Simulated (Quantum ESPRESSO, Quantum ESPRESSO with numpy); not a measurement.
**Band extrema and thermoelectric coefficients of PbSe**

How do electrons and holes move in PbSe? Find the band edges, their curvature and the transport coefficients against doping.

Calculated with Quantum ESPRESSO 7.5; DFT PBEsol, scalar-relativistic, plane waves, GBRV ultrasoft pseudopotentials.

**What experiment says.**

“Multiple valence bands convergence and strong phonon scattering lead to high thermoelectric performance in p-type PbSe” (2022, pmc:9296461) reports for PbSe, cubic rock salt, by infrared diffuse reflectance (undoped, melt-grown polycrystalline PbSe, 300 K): band gap (optical gap from Kubelka-Munk analysis) about 0.24 eV [optical gap from Kubelka-Munk diffuse reflectance of a polycrystalline sample …].

Most raw output is cut from this account.

### 1. The starting structure

The structure is cubic, space group Fm-3m (No. 225). Conventional cell: a = 6.124 Å, b = 6.124 Å, c = 6.124 Å, α = 90.00°, β = 90.00°, γ = 90.00°. Se has 6 Pb at 3.06 Å nearest. Nearest to Pb lie 6 Se at 3.06 Å. Farther neighbours and most contacts between anions are not listed.

### 2. A first look on a coarse mesh

A coarse mesh with broad smearing shows cheaply whether there is a gap and how far the cell is from rest. The later settings follow from it.

Input file probe.in:

```
&control
   calculation = 'scf'
   prefix = 'x'
   outdir = './tmp'
   pseudo_dir = './pseudo'
   tprnfor = .true.
   tstress = .true.
   verbosity = 'high'
/
&system
   ibrav = 0
   nat = 2
   ntyp = 2
   ecutwfc = 40.0
   ecutrho = 240.0
   occupations = 'smearing'
   smearing = 'gaussian'
   degauss = 0.01
/
&electrons
   conv_thr = 1.0d-07
   mixing_beta = 0.7
   electron_maxstep = 100
/
ATOMIC_SPECIES
 Se     78.9710  Se.upf
 Pb    207.2000  Pb.upf
CELL_PARAMETERS angstrom
     0.000000000    3.062000000    3.062000000
     3.062000000    0.000000000    3.062000000
     3.062000000    3.062000000    0.000000000
ATOMIC_POSITIONS crystal
 Se     0.000000000   0.000000000   0.000000000
 Pb     0.500000000   0.500000000   0.500000000
K_POINTS automatic
 6 6 6 0 0 0
```

The run is started by

```bash
$ OMP_NUM_THREADS=1 mpirun -n 4 pw.x -nk 4 -in probe.in > probe.out
```

The job ended after 3.9 s (4 MPI ranks of Arm Neoverse V1, shared host; peak memory 0.08 GiB).

This step gave:

* free energy: -2820.0742 eV
* energy per atom: -1410.0367 eV
* volume per atom: 28.71 Å³
* pressure: -0.754 GPa
* gap on the ground-state mesh: 0.2134 eV

The cell starts near rest (-0.8 GPa), and the mesh shows a gap of 0.21 eV.

### 3. Relaxation

Band edges move by tens of meV for each per cent of volume, so cell and ions are relaxed before anything is read from the bands.

Input file relax.in:

```
&control
   calculation = 'vc-relax'
   prefix = 'x'
   outdir = './tmp'
   pseudo_dir = './pseudo'
   tprnfor = .true.
   tstress = .true.
   forc_conv_thr = 2.0d-05
   etot_conv_thr = 1.0d-07
   nstep = 40
/
&system
   ibrav = 0
   nat = 2
   ntyp = 2
   ecutwfc = 40.0
   ecutrho = 240.0
   occupations = 'smearing'
   smearing = 'gaussian'
   degauss = 0.002
/
&electrons
   conv_thr = 1.0d-11
   mixing_beta = 0.7
   electron_maxstep = 100
/
&ions
/
&cell
   press_conv_thr = 0.1
/
ATOMIC_SPECIES
 Se     78.9710  Se.upf
 Pb    207.2000  Pb.upf
CELL_PARAMETERS angstrom
     0.000000000    3.062000000    3.062000000
     3.062000000    0.000000000    3.062000000
     3.062000000    3.062000000    0.000000000
ATOMIC_POSITIONS crystal
 Se     0.000000000   0.000000000   0.000000000
 Pb     0.500000000   0.500000000   0.500000000
K_POINTS automatic
 8 8 8 0 0 0
```

The run is started by

```bash
$ OMP_NUM_THREADS=1 mpirun -n 4 pw.x -nk 4 -in relax.in > relax.out
```

Elapsed: 32 s, on 4 MPI ranks; peak memory 0.08 GiB; 2.1 min of CPU time.

Relaxation path:

```tsv
step	energy less that of the first step (eV)	largest force (eV/Å)	volume (Å³)
1	0.0000	0.0000	57.42
2	-0.0007	0.0000	57.22
3	-0.0014	0.0000	56.92
4	-0.0016	0.0000	56.67
5	-0.0016	0.0000	56.67
6	-0.0015	0.0000	56.67
```

```tsv
conventional cell, symmetrised	before	after	change
a (Å)	6.124	6.097	-0.4 %
b (Å)	6.124	6.097	-0.4 %
c (Å)	6.124	6.097	-0.4 %
volume (Å³/atom)	28.71	28.33	-1.3 %
```

Final coordinates:

```
Se Pb
1.0
     0.00000    3.04860    3.04860
     3.04860    0.00000    3.04860
     3.04860    3.04860    0.00000
Se Pb
1 1
Direct
  0.00000 0.00000 0.00000
  0.50000 0.50000 0.50000
```

Numbers from this step:

- free energy: -2820.0718 eV
- energy per atom: -1410.0359 eV
- volume per atom: 28.33 Å³
- pressure: 0.006000 GPa
- gap on the ground-state mesh: 0.1661 eV

The cell shrank by 1.3 % in volume.

### 4. Ground state

The self-consistent density of the unstrained cell, on which its band runs build.

Input file scf.in:

```
&control
   calculation = 'scf'
   prefix = 'x'
   outdir = './tmp'
   pseudo_dir = './pseudo'
   tprnfor = .true.
   tstress = .true.
/
&system
   ibrav = 0
   nat = 2
   ntyp = 2
   ecutwfc = 40.0
   ecutrho = 240.0
   occupations = 'smearing'
   smearing = 'gaussian'
   degauss = 0.002
/
&electrons
   conv_thr = 1.0d-12
   mixing_beta = 0.7
   electron_maxstep = 100
/
ATOMIC_SPECIES
 Se     78.9710  Se.upf
 Pb    207.2000  Pb.upf
CELL_PARAMETERS angstrom
     0.000000000    3.048601231    3.048601231
     3.048601231    0.000000000    3.048601231
     3.048601231    3.048601231    0.000000000
ATOMIC_POSITIONS crystal
 Se     0.000000000   0.000000000   0.000000000
 Pb     0.500000000   0.500000000   0.500000000
K_POINTS automatic
 8 8 8 0 0 0
```

The run is started by

```bash
$ OMP_NUM_THREADS=1 mpirun -n 4 pw.x -nk 4 -in scf.in > scf.out
```

Elapsed: 7.5 s, on 4 MPI ranks; peak memory 0.08 GiB; 30 s of CPU time.

The run ends at a pressure of 0.01 GPa.

### 5. Band mesh and path

A mesh of 18×18×18 points at fixed density shows where the extrema lie and feeds the interpolation.

nscf.in, as its differences from scf.in of step 4:

```diff
@@ -1,3 +1,4 @@
 &control
-   calculation = 'scf'
+  verbosity = 'high'
+   calculation = 'nscf'
    prefix = 'x'
@@ -5,6 +6,5 @@
    pseudo_dir = './pseudo'
-   tprnfor = .true.
-   tstress = .true.
 /
 &system
+  nbnd = 18
    ibrav = 0
@@ -19,2 +19,4 @@
 &electrons
+  diago_full_acc = .true.
+  diago_thr_init = 1.0d-9
    conv_thr = 1.0d-12
@@ -34,2 +36,2 @@
 K_POINTS automatic
- 8 8 8 0 0 0
+ 18 18 18 0 0 0
```

The run is started by

```bash
$ OMP_NUM_THREADS=1 mpirun -n 4 pw.x -nk 4 -in nscf.in > nscf.out
```

Run time: 59 s. Hardware: 4 MPI ranks; peak memory 0.08 GiB.

Numbers from this step:

* gap on the band mesh: 0.166 eV

### 6. Bands along a path

The levels are followed along a path through the zone.

A path through the symmetry points, for the eye.

bands.in, as its differences from nscf.in of step 5:

```diff
@@ -2,3 +2,3 @@
   verbosity = 'high'
-   calculation = 'nscf'
+   calculation = 'bands'
    prefix = 'x'
@@ -35,3 +35,12 @@
  Pb     0.500000000   0.500000000   0.500000000
-K_POINTS automatic
- 18 18 18 0 0 0
+K_POINTS crystal
+ 50
+   0.000000000  0.000000000  0.000000000 1
+   0.062500000  0.000000000  0.062500000 1
+   0.125000000  0.000000000  0.125000000 1
+   0.187500000  0.000000000  0.187500000 1
+   0.250000000  0.000000000  0.250000000 1
+   0.312500000  0.000000000  0.312500000 1
+   0.375000000  0.000000000  0.375000000 1
+   0.437500000  0.000000000  0.437500000 1
+      [... 42 more points cut here ...]
```

The run is started by

```bash
$ OMP_NUM_THREADS=1 mpirun -n 4 pw.x -nk 4 -in bands.in > bands.out
```

The job ended after 12 s (4 MPI ranks; peak memory 0.08 GiB; 47 s of CPU time).

The electronic bands at the labelled points (eV, zero at the Fermi or highest occupied level of the dense run; v1 is the highest filled band, c1 the lowest empty one):

```tsv
point	v3	v2	v1	c1	c2	c3	c4
Γ	-2.01	-2.01	-2.01	4.61	4.61	4.61	6.34
halfway	-2.76	-2.76	-1.78	2.28	4.31	4.66	4.66
X	-5.21	-3.41	-3.41	3.45	5.54	5.54	5.96
halfway	-5.10	-3.27	-3.16	3.63	5.01	5.22	5.79
U	-4.79	-2.89	-2.55	3.26	3.92	5.34	5.64
jump to K	-4.79	-2.89	-2.55	3.26	3.92	5.34	5.64
halfway	-3.06	-1.50	-0.52	1.07	2.02	4.05	6.99
Γ	-2.01	-2.01	-2.01	4.61	4.61	4.61	6.34
halfway	-1.85	-1.85	-1.17	2.00	2.78	2.78	6.31
L	-1.59	-1.59	-0.08	0.08	1.54	1.54	7.98
halfway	-3.43	-3.04	-0.93	1.22	3.31	4.00	7.43
W	-4.44	-4.44	-0.89	1.74	4.81	4.81	7.60
halfway	-5.00	-3.75	-2.39	3.72	3.90	5.62	6.04
X	-5.21	-3.41	-3.41	3.45	5.54	5.54	5.96
```

The path shows a direct gap of 0.17 eV (valence top at L, conduction bottom at L).

### 7. Search between mesh points

An extremum need not lie on a mesh point. Small steps around each candidate give slope and curvature, and a Newton step moves towards the true extremum.

bands.in, as its differences from that of step 6:

```diff
@@ -36,11 +36,21 @@
 K_POINTS crystal
- 50
-   0.000000000  0.000000000  0.000000000 1
-   0.062500000  0.000000000  0.062500000 1
-   0.125000000  0.000000000  0.125000000 1
-   0.187500000  0.000000000  0.187500000 1
-   0.250000000  0.000000000  0.250000000 1
-   0.312500000  0.000000000  0.312500000 1
-   0.375000000  0.000000000  0.375000000 1
-   0.437500000  0.000000000  0.437500000 1
-      [... 42 more points cut here ...]
+ 19
+   0.000000000  0.166666667 -0.222222222 1
+   0.000000000  0.190722928 -0.198165961 1
+   0.024056261  0.166666667 -0.198165961 1
+   0.024056261  0.190722928 -0.222222222 1
+   0.017010345  0.183677012 -0.188201531 1
+  -0.017010345  0.183677012 -0.222222222 1
+   0.017010345  0.200687358 -0.205211877 1
+  -0.017010345  0.166666667 -0.205211877 1
+   0.034020691  0.183677012 -0.205211877 1
+   0.000000000  0.149656321 -0.205211877 1
+   0.000000000  0.142610405 -0.246278483 1
+  -0.024056261  0.166666667 -0.246278483 1
+  -0.024056261  0.142610405 -0.222222222 1
+  -0.017010345  0.149656321 -0.256242913 1
+   0.017010345  0.149656321 -0.222222222 1
+  -0.017010345  0.132645976 -0.239232568 1
+   0.017010345  0.166666667 -0.239232568 1
+  -0.034020691  0.149656321 -0.239232568 1
+   0.000000000  0.183677012 -0.239232568 1
```

Run time: 5.3 s. Hardware: 4 MPI ranks; peak memory 0.08 GiB; 21 s of CPU time.

### 8. Search between mesh points

Input file bands.in:

```
&control
  verbosity = 'high'
   calculation = 'bands'
   prefix = 'x'
   outdir = './tmp'
   pseudo_dir = './pseudo'
/
&system
  nbnd = 18
   ibrav = 0
   nat = 2
   ntyp = 2
   ecutwfc = 40.0
   ecutrho = 240.0
   occupations = 'smearing'
   smearing = 'gaussian'
   degauss = 0.002
/
&electrons
  diago_full_acc = .true.
  diago_thr_init = 1.0d-9
   conv_thr = 1.0d-12
   mixing_beta = 0.7
   electron_maxstep = 100
/
ATOMIC_SPECIES
 Se     78.9710  Se.upf
 Pb    207.2000  Pb.upf
CELL_PARAMETERS angstrom
     0.000000000    3.048601231    3.048601231
     3.048601231    0.000000000    3.048601231
     3.048601231    3.048601231    0.000000000
ATOMIC_POSITIONS crystal
 Se     0.000000000   0.000000000   0.000000000
 Pb     0.500000000   0.500000000   0.500000000
K_POINTS crystal
 19
   0.000000000  0.171100721 -0.231811021 1
   0.000000000  0.179119474 -0.223792267 1
   0.008018754  0.171100721 -0.223792267 1
   0.008018754  0.179119474 -0.231811021 1
   0.005670115  0.176770836 -0.220470791 1
  -0.005670115  0.176770836 -0.231811021 1
   0.005670115  0.182440951 -0.226140906 1
  -0.005670115  0.171100721 -0.226140906 1
   0.011340230  0.176770836 -0.226140906 1
   0.000000000  0.165430606 -0.226140906 1
   0.000000000  0.163081967 -0.239829775 1
  -0.008018754  0.171100721 -0.239829775 1
  -0.008018754  0.163081967 -0.231811021 1
  -0.005670115  0.165430606 -0.243151251 1
   0.005670115  0.165430606 -0.231811021 1
  -0.005670115  0.159760490 -0.237481136 1
   0.005670115  0.171100721 -0.237481136 1
  -0.011340230  0.165430606 -0.237481136 1
   0.000000000  0.176770836 -0.237481136 1
```

The job ended after 5 s (4 MPI ranks; peak memory 0.08 GiB).

### 9. Effective masses

Central differences along 13 directions give the curvature at each extremum. Two step lengths are used, which the caption names.

Input file bands.in:

```
&control
  verbosity = 'high'
   calculation = 'bands'
   prefix = 'x'
   outdir = './tmp'
   pseudo_dir = './pseudo'
/
&system
  nbnd = 18
   ibrav = 0
   nat = 2
   ntyp = 2
   ecutwfc = 40.0
   ecutrho = 240.0
   occupations = 'smearing'
   smearing = 'gaussian'
   degauss = 0.002
/
&electrons
  diago_full_acc = .true.
  diago_thr_init = 1.0d-9
   conv_thr = 1.0d-12
   mixing_beta = 0.7
   electron_maxstep = 100
/
ATOMIC_SPECIES
 Se     78.9710  Se.upf
 Pb    207.2000  Pb.upf
CELL_PARAMETERS angstrom
     0.000000000    3.048601231    3.048601231
     3.048601231    0.000000000    3.048601231
     3.048601231    3.048601231    0.000000000
ATOMIC_POSITIONS crystal
 Se     0.000000000   0.000000000   0.000000000
 Pb     0.500000000   0.500000000   0.500000000
K_POINTS crystal
 159
   0.000000000  0.000000000 -0.500000000 1
   0.000000000  0.019407998 -0.480592002 1
   0.019407998  0.000000000 -0.480592002 1
   0.019407998  0.019407998 -0.500000000 1
   0.013723527  0.013723527 -0.472552946 1
  -0.013723527  0.013723527 -0.500000000 1
   0.013723527  0.027447054 -0.486276473 1
  -0.013723527  0.000000000 -0.486276473 1
      [... 151 more points cut here ...]
```

Elapsed: 36 s, on 4 MPI ranks; peak memory 0.08 GiB; 2.4 min of CPU time.

Numbers from this step:

```
gap                             : 0.166 eV
least direct gap at the extrema : 0.166 eV
```

Principal masses from central differences at 0.008 and 0.03 1/Å; none where several bands meet, where no mass tensor could be fitted or where the gap at the point is too small for a parabola; 0.04 and 0.08 1/Å away from Γ, extrapolated to zero step, since the plane-wave count jumps with k; further search points (duplicates, points on the flank of a listed extremum, points without a mass tensor) are left out. Band extrema:

```tsv
band	point	k1	k2	k3	valleys in the zone	degeneracy	E - E_VBM (eV)	direct gap there (eV)	m1 (m_e)	m2 (m_e)	m3 (m_e)	DOS mass of one valley (m_e)	conductivity mass (m_e)	non-parabolicity (1/eV)
conduction	L	0	0	0.5	4	1	0.166	0.166	0.0826	0.116	0.116	0.104	0.102	1.6
valence	L	0	0	0.5	4	1	0	0.166	0.0914	0.0941	0.0941	0.0932	0.0932	1.8
```

Cartesian directions of the cell. Directional masses, by row:

```tsv
band	point	branch from the edge	offset from the edge (eV)	m along 100 (m_e)	m along 010 (m_e)	m along 001 (m_e)	m along 110 (m_e)	m along 101 (m_e)	m along 011 (m_e)	m along 111 (m_e)
conduction	L	1	0	0.108	0.108	0.108	0.0913	0.114	0.114	0.108
valence	L	1	0	0.0979	0.0979	0.0979	0.0921	0.0927	0.0927	0.0919
```

The band alignment (eV, zero at the valence-band maximum):

```tsv
	energy (eV)
conduction L	0.17
valence L	0.00
valence general	-0.40
```

The refined gap is 0.166 eV, within a few meV of the value on the ground-state mesh. Spin–orbit coupling is left out, and with these heavy atoms it can move the edges and change the masses.

### 10. Boltzmann transport at constant relaxation time

Boltzmann transport with one relaxation time: doping only moves the chemical potential, and τ drops out of the Seebeck and Hall coefficients.

This step: DFT PBEsol, scalar-relativistic, plane waves, GBRV ultrasoft pseudopotentials (Quantum ESPRESSO with numpy post-processing).

This step gave:

| Quantity | Value |
| --- | --- |
| hole density-of-states mass at 300 K | 0.27 m_e, all valleys |
| electron density-of-states mass at 300 K | 0.29 m_e, all valleys; rough where light |
| gap used | 0.166 eV |

Rigid bands, constant relaxation time; rows that the mesh does not resolve are left out; x, y and z agree. Transport, by row, the first 40 of 44 rows:

```tsv
T (K)	doping (cm^-3, + holes)	mu - E_VBM (eV)	S x (uV/K)	sigma/tau x (1/(Ω m s))	kappa_e/tau x (W/(m K s))	S² sigma/tau x (W/(m K² s))	R_H, B along z (cm³/C)	Lorenz number (1e-8 V²/K²)	conductivity mass (m_e)	minority/majority carriers	mean S with tau ~ 1/DOS (uV/K)
300	-1.00e21	0.7379	-25.9	9.81e19	7.19e14	6.59e10	-0.00378	2.44	0.287	1.40e-15	-4.1
300	-3.00e20	0.5069	-40	3.58e19	2.62e14	5.71e10	-0.0166	2.44	0.237	3.60e-11	-10.1
300	-1.00e20	0.368	-57.7	1.46e19	1.05e14	4.86e10	-0.0557	2.4	0.193	2.30e-8	-16.3
300	-3.00e19	0.2681	-95.1	5.41e18	3.63e13	4.89e10	-0.202	2.24	0.156	3.70e-6	-34.7
300	-3.00e18	0.1654	-241.5	6.48e17	4.16e12	3.78e10	-2.07	2.14	0.131	0.0019	-174.4
300	-1.00e18	0.1334	-310.7	2.28e17	2.67e12	2.20e10	-5.76	3.9	0.126	0.02	-247.8
300	1.00e18	0.0296	305.6	2.46e17	2.66e12	2.30e10	5.78	3.61	0.117	0.02	247.2
300	3.00e18	-0.0028	234	6.99e17	4.40e12	3.83e10	2.05	2.1	0.121	0.0019	175.7
300	3.00e19	-0.1081	91	5.69e18	3.85e13	4.71e10	0.2	2.25	0.148	3.20e-6	32.3
300	1.00e20	-0.2063	59.5	1.46e19	1.11e14	5.18e10	0.0541	2.53	0.193	2.20e-8	3.8
300	3.00e20	-0.3206	61.4	3.45e19	2.93e14	1.30e11	0.0147	2.83	0.245	8.70e-11	-10.1
300	1.00e21	-0.4431	59.9	1.04e20	7.14e14	3.74e11	0.00372	2.28	0.27	2.30e-13	16.3
600	-1.00e21	0.7279	-52.2	9.72e19	1.43e15	2.65e11	-0.00372	2.45	0.29	9.80e-9	-9.2
600	-3.00e20	0.4931	-78.8	3.52e19	5.10e14	2.18e11	-0.0165	2.41	0.24	3.10e-6	-21.5
600	-1.00e20	0.3477	-114.3	1.40e19	1.98e14	1.82e11	-0.0557	2.36	0.202	1.50e-4	-41.3
600	-3.00e19	0.2371	-172.5	4.90e18	7.37e13	1.46e11	-0.196	2.51	0.173	0.0043	-87.3
600	-1.00e19	0.1646	-211.9	1.92e18	5.58e13	8.64e10	-0.495	4.84	-	0.049	-128
600	-3.00e18	0.113	-135.4	1.04e18	7.69e13	1.91e10	-0.515	12.3	-	0.32	-86.1
600	-1.00e18	0.0924	-47.3	9.23e17	8.46e13	2.07e9	-0.189	15.3	-	0.67	-30.4
600	-1.00e17	0.0827	2.3	9.10e17	8.58e13	4870000	0.0245	15.7	-	0.96	1.2
600	1.00e17	0.0805	13.6	9.10e17	8.58e13	1.67e8	0.0733	15.7	-	0.96	8.3
600	1.00e18	0.0707	62.7	9.30e17	8.46e13	3.65e9	0.282	15.2	-	0.67	39.6
600	3.00e18	0.0502	147.9	1.06e18	7.72e13	2.32e10	0.577	12.1	-	0.32	93.4
600	1.00e19	-0.0013	218.4	1.98e18	5.99e13	9.42e10	0.504	5.05	-	0.05	129.8
600	3.00e19	-0.0728	181.7	4.98e18	8.91e13	1.64e11	0.196	2.98	0.171	0.0044	83.1
600	1.00e20	-0.1755	138.1	1.37e19	2.50e14	2.62e11	0.0539	3.04	0.206	1.80e-4	25.5
600	3.00e20	-0.2887	125.9	3.41e19	6.05e14	5.41e11	0.0148	2.95	0.248	6.80e-6	-4.2
600	1.00e21	-0.4259	98.7	9.92e19	1.33e15	9.66e11	0.00352	2.23	0.284	1.40e-7	10.1
900	-1.00e21	0.7108	-79	9.56e19	2.12e15	5.97e11	-0.0036	2.47	0.295	3.50e-6	-15.4
900	-3.00e20	0.47	-115.9	3.42e19	7.52e14	4.60e11	-0.0161	2.44	0.247	2.60e-4	-36.4
900	-1.00e20	0.3145	-161	1.33e19	3.26e14	3.44e11	-0.0535	2.73	0.213	0.0057	-67.5
900	-3.00e19	0.1934	-181.6	5.12e18	2.74e14	1.69e11	-0.139	5.95	-	0.082	-93.6
900	-1.00e19	0.1285	-101.4	3.29e18	3.56e14	3.38e10	-0.126	12	-	0.38	-62.1
900	-3.00e18	0.1004	-26	3.00e18	3.86e14	2.03e9	-0.0557	14.3	-	0.74	-27.6
900	-1.00e18	0.0921	-0.7	2.97e18	3.90e14	1320000	-0.0288	14.6	-	0.9	-15.9
900	-1.00e17	0.0883	10.9	2.96e18	3.92e14	3.55e8	-0.0163	14.7	-	0.99	-10.5
900	1.00e17	0.0875	13.5	2.96e18	3.92e14	5.42e8	-0.0136	14.7	-	0.99	-9.3
900	1.00e18	0.0838	25.2	2.96e18	3.92e14	1.88e9	-0.00102	14.7	-	0.91	-3.9
900	3.00e18	0.0755	50.7	2.98e18	3.92e14	7.67e9	0.0263	14.6	-	0.74	8.1
900	1.00e19	0.0479	128.1	3.24e18	3.76e14	5.33e10	0.101	12.9	-	0.38	46.1
```

Mean of the diagonal. The Seebeck coefficient by p-type doping:

```tsv
p-type doping (cm^-3)	300 K (μV/K)	600 K (μV/K)	900 K (μV/K)
1.0e17	-	13.6	13.5
1.0e18	306	62.7	25.2
3.0e18	234	148	50.7
1.0e19	-	218	128
3.0e19	91	182	218
1.0e20	59.5	138	213
3.0e20	61.4	126	179
1.0e21	59.9	98.7	133
```

The density of states has structure finer than the step of the table below, so its rows give means over 0.1 eV, whole bins alone (the curve runs from -1.5 to 1.66 eV). Peaks (eV: height): -0.84: 3.30.

Table of density of states by energy, zero at the valence-band maximum; means over each step:

```tsv
energy (eV)	density of states (states/eV/cell)
-1.4	0.981
-1.3	0.911
-1.2	1.02
-1.1	1.17
-1.0	1.42
-0.9	2.17
-0.8	1.96
-0.7	1.01
-0.6	0.790
-0.5	0.638
-0.4	0.381
-0.3	0.120
-0.2	0.0550
-0.1	0.0224
0.0	0.00395
0.1	0
0.2	0.0107
0.3	0.0333
0.4	0.0650
0.5	0.108
0.6	0.157
0.7	0.214
0.8	0.290
0.9	0.383
1.0	0.536
1.1	0.690
1.2	0.792
1.3	0.902
1.4	0.997
1.5	1.06
1.6	1.13
```

The hot, lightly doped rows show conduction by both carriers. Its onset is set by the gap, which a semilocal level does not get right.

Settings: bands on 18×18×18 points, 1247 star functions (5 a point), sums on 108×108×108; no shift of the gap.

The thermal density-of-states mass of electrons, 0.29 mₑ, agrees with 0.26 mₑ from the curvature and the valley count.

### 11. Summary of results

| Item | Value |
| --- | --- |
| gap | 0.166 eV, direct |
| valence-band maximum | L |
| conduction-band minimum | L |
| electron masses (mₑ) | 0.0826, 0.116, 0.116 |
| electron valleys | 4 |
| hole masses (mₑ) | 0.0914, 0.0941, 0.0941 |
| hole valleys | 4 |

PbSe has a direct gap of 0.17 eV at this level, from L to L, with conductivity masses of 0.10 mₑ (from the curvature) for electrons and 0.093 mₑ for holes. It turns non-parabolic quickly (1.6 per eV), so the mass rises with filling. At 1e20 cm⁻³ and 300 K the power factor over τ is about equal for electrons and holes. At low doping and high temperature, carriers excited across this gap cut the Seebeck coefficient and raise the Lorenz number. Semilocal functionals usually give gaps that are too small, and light masses that are too light along with them. Spin–orbit coupling is left out, which can shift and split bands of the heavier elements.

Computed beside measured:

| quantity | measured | PBEsol GBRV ultrasoft, Quantum ESPRESSO |
| --- | --- | --- |
| band gap (least gap) (eV) | 0.24 | 0.17 (-0.07 eV) |

Measured values from pmc:9296461 (2022).

**Verdict.** The band gap is off by -0.07 eV. An optical gap can lie under the band gap by the exciton's binding. Spin-orbit coupling, left out here, can change the gap with such heavy elements. Zero-point and thermal motion shift the measured gap.

[Launcher and loader lines and one remark on files are left out of these logs.]

[Logs are printed without paths, hosts, clocks, repeated set-up lines and the standing remarks that a program may print on its own settings, such as how far it seeks lower states.]

[Hosts, paths, dates, database ids (printed as entryN), source tags and the programs' standing remarks are cut or masked in the printed files.]
